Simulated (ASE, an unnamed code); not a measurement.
# How settings change the result for ThTi2O6 (C2/m) (108 atoms), part 2 of 3

Aim: see how far forces, energy, pressure and gap of ThTi2O6 (C2/m) (108 atoms) move when the settings change, and what each change costs. A setting counts as converged where the r.m.s. difference of forces stays under 1 % of the r.m.s. force.

unnamed code; Kohn-Sham DFT, PBE, norm-conserving pseudopotentials, plane waves.

The cell: 12 Th, 24 Ti and 72 O. Sampling is at Γ alone, for a cell whose shortest periodic width is 9 Å. Spin–orbit coupling is left out.

So far. Step 4 (Cutoff 913 eV): Forces differ from the reference by 6.0 meV/Å r.m.s., 0.78 % of their size, within a tolerance of 1 %; the energy by +22 meV/atom and the pressure by -0.046 GPa.

### Step 5. Dispersion D3(BJ)

Semilocal functionals miss long-range dispersion, so a term for it is added. Such a term doesn't depend on the density, so the levels stay.

This step: Kohn-Sham DFT, PBE+D3(BJ), norm-conserving pseudopotentials, plane waves (unnamed code).

Input file input.yaml:

```yaml
crystal:
  lattice:
    - [9.822, 0.0, 0.0]
    - [0.0, 11.472, 0.0]
    - [-6.78784, 0.0, 12.32665]
  atoms:
    [... the 108 atom lines of step 2 ...]
kpoints:
  mp_grid: { grid: [1, 1, 1] }
hamiltonian:
  xc: pbe
  pseudopotentials: { kind: nc, accuracy: standard }
  dispersion: d3bj
scf:
  occupations: { method: fixed }
output:
  forces: true
  stress: true
  eigenvalues: true
```

The run is started by

```sh
$ dft run input.yaml --threads 4 --pin off --max-ram 15872MiB --backend cpu --events-out ev --progress --plain --runs-dir out
```

Numbers of over 12 decimals in the logs are rounded to 6 here.

The program printed:

```text
[...]
Crystal: 108 atoms, lattice volume = 1388.942 Å³
Basis set: ecut = 1142.878222 eV, 121763 PW (Γ), exchange–correlation on 240×256×320 points (8 copies of the dense FFT grid, shifted against one another)
Bands: 600, of which v1, the nominal top of the filled ones, is band 492 counted from 1 (491 counted from 0)
Symmetry: 1 space group operations
[...]
k-points: 1
[...]
SCF iter   1: F=—  HF=-128083.550376 eV  |F-HF|=—  |Δ(HF+E_count)|=         —  Δρ=9.88e-2  dr2=2.70e2  ethr=3.10e-3  ⟨swp⟩=5.0  Hψ=2025  notcnv=0  defer=80
[...]
SCF iter   5: F=—  HF=-128032.766455 eV  |F-HF|=—  |Δ(HF+E_count)|=   2.50e-1  Δρ=4.03e-3  dr2=2.71e-1  ethr=2.68e-4  ⟨swp⟩=2.0  Hψ=814  notcnv=0  defer=75
[...]
SCF iter  13: F=—  HF=-128032.938836 eV  |F-HF|=—  |Δ(HF+E_count)|=   9.30e-8  Δρ=2.77e-6  dr2=1.02e-7  ethr=1.68e-10  ⟨swp⟩=2.0  Hψ=811  notcnv=0  defer=73
SCF iter  14: F=-128032.938837 eV  HF=-128032.938837 eV  |F-HF|=8.29e-10  |Δ(HF+E_count)|=   7.32e-8  Δρ=1.39e-6  dr2=2.71e-8  ethr=1.02e-11  ⟨swp⟩=40.0  Hψ=5478  notcnv=0
SCF 1 converged in 14 iterations: F = -128032.938837 eV  dr2 = 2.71e-8
SCF converged after 14 iterations
Free energy (F): -128032.938837 eV
[...]
Internal energy: -128032.938837 eV  (E = F + TS)
E sigma→0 (E₀):  -128032.938837 eV
Fermi energy:    9.379504 eV
[...]
Σ components = -128032.938837   (vs F -128032.938837, Δ=0.00e0)
--- Forces (eV/Å), atoms counted from 1 ---
  atom   1  Th     0.14392233    -0.27441669    -0.17724685
  atom   2  Th    -0.22220150     0.34710958     0.03727382
  atom   3  Ti     0.99582298     0.01276105     1.05150191
  atom   4  Ti    -1.14393760    -0.19297989    -0.45375080
[...]
atom 108  O      0.90437113     0.12087666     1.27797449
  max |Σ_I F_I| component: 8.90e-6 eV/Å
--- Stress (GPa, compression-positive) ---
       -1.749128       0.092560       2.519257
        0.092560       1.556699      -0.016341
        2.519257      -0.016341       3.436897
  P = ⅓ Tr σ = 1.0815 GPa (10.815 kbar)
--- Band table (eV) ---
[...]
```

Run time: 73 s. Hardware: 4 threads of AMD EPYC 9R14 (Zen 4), shared host; peak memory 7.7 GiB; 4.7 min of CPU time.

Forces differ from the reference by 5.8 meV/Å r.m.s., 0.75 % of their size; the pressure by -3.0 GPa.

### Step 6. Support functions medium

With localised support functions most steps grow linearly with size, though the diagonalisation grows faster unless the density matrix is cut; this run measures error and cost at this size.

This step: Kohn-Sham DFT, PBE, norm-conserving pseudopotentials, localised support functions (medium) (unnamed code).

input.yaml, the sections that differ from step 5:

```yaml
hamiltonian:
  xc: pbe
  pseudopotentials: { kind: nc, accuracy: standard }
scf:
  occupations: { method: fixed }
  eigensolver: { kind: { support_functions: { accuracy: medium } } }
  max_iter: 150
# crystal, kpoints, output: as in step 5
```

The program printed:

```text
Warning: scf.eigensolver.kind.support_functions: disabling space-group detection — the functions' gradient is summed over unrotated k-points, so no spatial operation reduces the k-mesh or symmetrises the density; time reversal is kept, so that k and −k are solved as one point where they differ and the mesh holds both, and exact exchange and, on two spinor components, a DFT+U term hold to it where the run has them: [...]
settings of this run that can trade accuracy for cost: scf.eigensolver.kind.support_functions [...]
Engine: dft, x86_64-unknown-linux-gnu
Pseudopotentials: kind: nc
Pseudopotential: Th, nc, valence charge 22, recommended cutoff 950 eV (normal), Th.nc.paw
Pseudopotential: Ti, nc, valence charge 12, recommended cutoff 1142.878222 eV (normal), Ti.nc.paw (PseudoDojo's, or run here from an input of PseudoDojo's; its table is named by hamiltonian.pseudopotentials.accuracy)
Pseudopotential: O, nc, valence charge 6, recommended cutoff 1142.878222 eV (normal), O.nc.paw (PseudoDojo's, or run here from an input of PseudoDojo's; its table is named by hamiltonian.pseudopotentials.accuracy)
[... 5 lines on functional and potentials left out ...]
Error: memory limit exceeded: the `scf loop` phase needs 15.16 GiB against the 14.40 GiB that it is held to where no share of the host's memory is typed; largest carriers: support functions 12.43 GiB, density mixer 1.02 GiB, ion tables 0.48 GiB, unmodelled-tail allowance 0.36 GiB, iteration grids 0.25 GiB; [...]
with nothing else changed it takes a maximum of at least 15.17 GiB under --max-ram-frac 0.88, with less than a tenth to spare, and one of 16.68 GiB under --max-ram-frac 0.93 leaves up to a tenth: with no share typed a phase like this one is refused past 0.8 of the host's memory or its container's limit; [...]
```

It took 5.3 s on 4 threads; peak memory 0.7 GiB.

The run ended with an error.

The program's message: “Error: memory limit exceeded: the `scf loop` phase needs 15.16 GiB against the 14.40 GiB that it is held to where no share of the host's memory is typed; largest carriers: support functions 12.43 GiB, …”

### Step 7. Support functions medium

After the refusal for memory the run is tried again with basis.xc_grid typed, in the hope of saving memory. Against the reference, the basis becomes support functions and the exchange-correlation grid changes.

Changes to input.yaml since step 6:

```diff
@@ -20 +20,3 @@
   eigenvalues: true
+basis:
+  xc_grid: 1
```

The program printed:

```text
Warning: scf.eigensolver.kind.support_functions: disabling space-group detection — the functions' gradient is summed over unrotated k-points, so no spatial operation reduces the k-mesh or symmetrises the density; time reversal is kept, so that k and −k are solved as one point where they differ and the mesh holds both, and exact exchange and, on two spinor components, a DFT+U term hold to it where the run has them: [...]
Warning: support functions under the default level of basis.xc_grid: at basis.xc_grid: 1 exchange and correlation are summed on fewer points, where forces can miss the bounds of the functions' level; take no difference of energies between a run at 1 and one at another level, and run at basis.xc_grid: [...]
settings of this run that can trade accuracy for cost: scf.eigensolver.kind.support_functions [...]
Engine: dft, x86_64-unknown-linux-gnu
Pseudopotentials: kind: nc
Pseudopotential: Th, nc, valence charge 22, recommended cutoff 950 eV (normal), Th.nc.paw
Pseudopotential: Ti, nc, valence charge 12, recommended cutoff 1142.878222 eV (normal), Ti.nc.paw (PseudoDojo's, or run here from an input of PseudoDojo's; its table is named by hamiltonian.pseudopotentials.accuracy)
Pseudopotential: O, nc, valence charge 6, recommended cutoff 1142.878222 eV (normal), O.nc.paw (PseudoDojo's, or run here from an input of PseudoDojo's; its table is named by hamiltonian.pseudopotentials.accuracy)
[... 5 lines on functional and potentials left out ...]
Error: memory limit exceeded: the `scf loop` phase needs 15.08 GiB against the 14.40 GiB that it is held to where no share of the host's memory is typed; largest carriers: support functions 12.43 GiB, density mixer 1.02 GiB, iteration grids 0.64 GiB, unmodelled-tail allowance 0.36 GiB, plane-wave basis 0.16 GiB; [...]
with nothing else changed it takes a maximum of at least 15.09 GiB under --max-ram-frac 0.88, with less than a tenth to spare, and one of 16.59 GiB under --max-ram-frac 0.93 leaves up to a tenth: with no share typed a phase like this one is refused past 0.8 of the host's memory or its container's limit; [...]
```

It took 5.2 s on 4 threads; peak memory 0.69 GiB.

The run ended with an error.

The program's message: “Error: memory limit exceeded: the `scf loop` phase needs 15.08 GiB against the 14.40 GiB that it is held to where no share of the host's memory is typed; largest carriers: support functions 12.43 GiB, …”

### Step 8. Cutoff 1427 eV

The basis is enlarged, to see how much basis error the reference still holds. It goes from 1142.88 to 1427 eV.

This step: Kohn-Sham DFT, PBE, norm-conserving pseudopotentials, plane waves (unnamed code).

input.yaml, the sections that differ from step 7:

```yaml
scf:
  occupations: { method: fixed }
basis:
  ecutwfc: "1427 eV"
# crystal, kpoints, hamiltonian, output: as in step 7
```

The program printed:

```text
[...]
Crystal: 108 atoms, lattice volume = 1388.942 Å³
Basis set: ecut = 1427 eV, 169959 PW (Γ), exchange–correlation on 250×288×360 points (8 copies of the dense FFT grid, shifted against one another)
Bands: 600, of which v1, the nominal top of the filled ones, is band 492 counted from 1 (491 counted from 0)
Symmetry: 1 space group operations
[...]
k-points: 1
[...]
SCF iter   1: F=—  HF=-128058.849611 eV  |F-HF|=—  |Δ(HF+E_count)|=         —  Δρ=9.88e-2  dr2=2.71e2  ethr=3.10e-3  ⟨swp⟩=5.0  Hψ=2238  notcnv=0  defer=80
[...]
SCF iter   5: F=—  HF=-128007.949787 eV  |F-HF|=—  |Δ(HF+E_count)|=   2.28e-1  Δρ=4.10e-3  dr2=2.78e-1  ethr=2.58e-4  ⟨swp⟩=2.0  Hψ=826  notcnv=0  defer=75
[...]
SCF iter  13: F=—  HF=-128008.113064 eV  |F-HF|=—  |Δ(HF+E_count)|=   2.95e-8  Δρ=2.91e-6  dr2=1.20e-7  ethr=1.62e-10  ⟨swp⟩=2.0  Hψ=980  notcnv=0  defer=71
SCF iter  14: F=-128008.113064 eV  HF=-128008.113064 eV  |F-HF|=1.88e-9  |Δ(HF+E_count)|=   7.89e-8  Δρ=1.37e-6  dr2=2.55e-8  ethr=1.02e-11  ⟨swp⟩=40.0  Hψ=5525  notcnv=0
SCF 1 converged in 14 iterations: F = -128008.113064 eV  dr2 = 2.55e-8
SCF converged after 14 iterations
Free energy (F): -128008.113064 eV
[...]
Internal energy: -128008.113064 eV  (E = F + TS)
E sigma→0 (E₀):  -128008.113064 eV
Fermi energy:    9.379517 eV
[...]
Σ components = -128008.113064   (vs F -128008.113064, Δ=0.00e0)
--- Forces (eV/Å), atoms counted from 1 ---
  atom   1  Th     0.14379114    -0.27456259    -0.17707805
  atom   2  Th    -0.22205805     0.34705589     0.03724220
  atom   3  Ti     0.97815682     0.01264575     1.04996094
  atom   4  Ti    -1.12635253    -0.19304373    -0.45244668
[...]
atom 108  O      0.90939827     0.12098914     1.27920531
  max |Σ_I F_I| component: 1.87e-5 eV/Å
--- Stress (GPa, compression-positive) ---
        1.285336       0.092567       2.469586
        0.092567       4.618430      -0.016285
        2.469586      -0.016285       6.354521
  P = ⅓ Tr σ = 4.0861 GPa (40.861 kbar)
--- Band table (eV) ---
[...]
```

Wall time 98 s (4 threads); peak memory 10 GiB.

Forces differ from the reference by 0.033 meV/Å r.m.s., 0.0043 % of their size, well within a tolerance of 1 %; the energy by -0.26 meV/atom.

Runs without a result: support functions medium (refused); support functions medium (refused).

### Step 9. Cost against change

Each row is set against the plane-wave reference (Kohn-Sham DFT, PBE, norm-conserving pseudopotentials, plane waves; r.m.s. force component 0.767 eV/Å). Energies are set beside the reference only for runs with its functional, potentials and electron count. The program adds a Pulay correction for the finite basis to its stress, so pressure follows the cutoff otherwise than in a code without one. Times are for 4 threads of AMD EPYC 9R14 (Zen 4), shared host. The reference's time includes the DOS and grids, which some other runs skip.

| run | Δ force, r.m.s. (meV/Å) | share of r.m.s. force (%) | Δ energy (meV/atom) | Δ pressure (GPa) | Δ gap (eV) | cycles | time | host memory (GiB) |
| --- | --- | --- | --- | --- | --- | --- | --- | --- |
| reference | - | - | - | - | - | 14 | 2.1 min | 7.9 |
| cutoff 685 eV | 84.3 | 11.0 | 511 | 0.165 | 0.0802 | 14 | 33 s | 4.0 |
| cutoff 913 eV | 5.97 | 0.778 | 22.0 | -0.0459 | 0.0037 | 14 | 50 s | 5.7 |
| dispersion D3(BJ) | 5.78 | 0.753 | - | -3.00 | 0 | 14 | 73 s | 7.7 |
| cutoff 1427 eV | 0.033 | 0.0043 | -0.256 | -1.0e-4 | 0 | 14 | 98 s | 10 |

### Step 10. What the reference run shows

With the settings judged, the reference run is read for its physics.

Neighbours are counted within 2.64 Å (O-Ti), 3.18 Å (O-Th).

Length of the force by element and coordination:

| element | coordination | atoms | mean length of the force (eV/Å) | spread | least | most |
| --- | --- | --- | --- | --- | --- | --- |
| O | all | 72 | 1.44 | 0.212 | 0.902 | 2.04 |
| O | 3 | 48 | 1.50 | 0.237 | 0.902 | 2.04 |
| O | 4 | 24 | 1.34 | 0.0793 | 1.21 | 1.51 |
| Th | all | 12 | 0.363 | 0.179 | 0.136 | 0.721 |
| Ti | all | 24 | 1.19 | 0.259 | 0.718 | 1.53 |

Intrinsic-atomic-orbital charges by element and coordination:

| element | coordination | atoms | mean charge (e) | spread | least | most |
| --- | --- | --- | --- | --- | --- | --- |
| O | all | 72 | -0.645 | 0.069 | -0.745 | -0.559 |
| O | 3 | 48 | -0.600 | 0.0311 | -0.639 | -0.559 |
| O | 4 | 24 | -0.736 | 0.0036 | -0.745 | -0.730 |
| Th | all | 12 | 1.20 | 0.0074 | 1.19 | 1.21 |
| Ti | all | 24 | 1.34 | 0.0022 | 1.33 | 1.34 |

Density of states as counts of states in windows of 1 eV (from the Fermi level), total and the larger projections:

| from (eV) | to (eV) | total | O p | Ti d |
| --- | --- | --- | --- | --- |
| -10 | -5 | 0.0 | 0.0 | 0.0 |
| -5 | -4 | 27.0 | 18.9 | 5.1 |
| -4 | -3 | 114.0 | 80.9 | 20.8 |
| -3 | -2 | 90.3 | 68.8 | 11.7 |
| -2 | -1 | 107.3 | 90.1 | 7.9 |
| -1 | 0 | 92.0 | 83.4 | 2.5 |
| 0 | 1 | 1.4 | 1.3 | 0.0 |
| 1 | 3 | 0.0 | 0.0 | 0.0 |
| 3 | 4 | 75.3 | 8.4 | 60.6 |
| 4 | 5 | 73.7 | 11.0 | 50.8 |

With fixed occupations the program's Fermi level is the highest filled level; weight inside the gap is the broadening of levels at its edges.

Between -26 and -10 eV lie 216 more states.

The stored curve holds about 648 of the 984 electrons; the rest, give or take the few that broadening carries across the Fermi level, lie in deeper levels below its range.

The levels nearest the highest filled one (over half full), pooled over k-points and spins:

| level less the highest filled one (eV) | occupation |
| --- | --- |
| -0.141 | 2 |
| -0.120 | 2 |
| -0.0524 | 2 |
| -0.0359 | 2 |
| -0.0112 | 2 |
| 0 | 2 |
| 3.26 | 0 |
| 3.28 | 0 |
| 3.29 | 0 |
| 3.32 | 0 |
| 3.40 | 0 |
| 3.50 | 0 |

Electrostatic potential energy in the ac plane at fractional y = 0.000, with atoms of Th and Ti and O within 0.2 Å of it. With pseudopotentials it is smooth inside the atoms' cores, unlike the true potential.

Ten even steps from '0' (-105 eV) to '9' (17 eV), each cell a mean:
```
3378999996589999999999998512
7899999963589999999999998766
8789999888999999999999999999
3378744789999999999988999998
6785001799999999998437999997
9985247998999999997579887899
9988899744899999999997412689
5899998657999999999984004875
7999999999999999999987678854
8888999999999999997689999988
3247899999999999962489999986
8137999999999999987999999743
4378999996589999999999998513
7899999963589999999999998755
8789998888999999999999999999
3378744789999999999988999997
6885002799999999998437999997
9985347998999999997579887899
9998899744899999999997411689
5899998657999999999984004875
7999999999999999999987678854
9888999999999999997689999998
3247899999999999962489999986
7237999999999999988999999743
```
Columns run along a (9.8 Å; values clipped at the 3rd and 97th percentile), rows up along c (14.1 Å). Atoms in or near the plane, at fractional coordinates: Th at (0.00, 0.00), Ti at (0.82, 0.20), Ti at (0.18, 0.30), O at (0.30, 0.21), O at (0.70, 0.29), O at (0.97, 0.16), O at (0.03, 0.34), O at (0.66, 0.06), O at (0.34, 0.44), Th at (0.00, 0.50), Ti at (0.82, 0.70), Ti at (0.18, 0.80), O at (0.30, 0.71), O at (0.70, 0.79) and more.

(Continued in part 3 of 3.)

[Logs are printed without paths, hosts, clocks, repeated set-up lines and the standing remarks that a program may print on its own settings, such as how far it seeks lower states.]

[Hosts, paths, dates, database ids (printed as entryN), source tags and the programs' standing remarks are cut or masked in the printed files.]
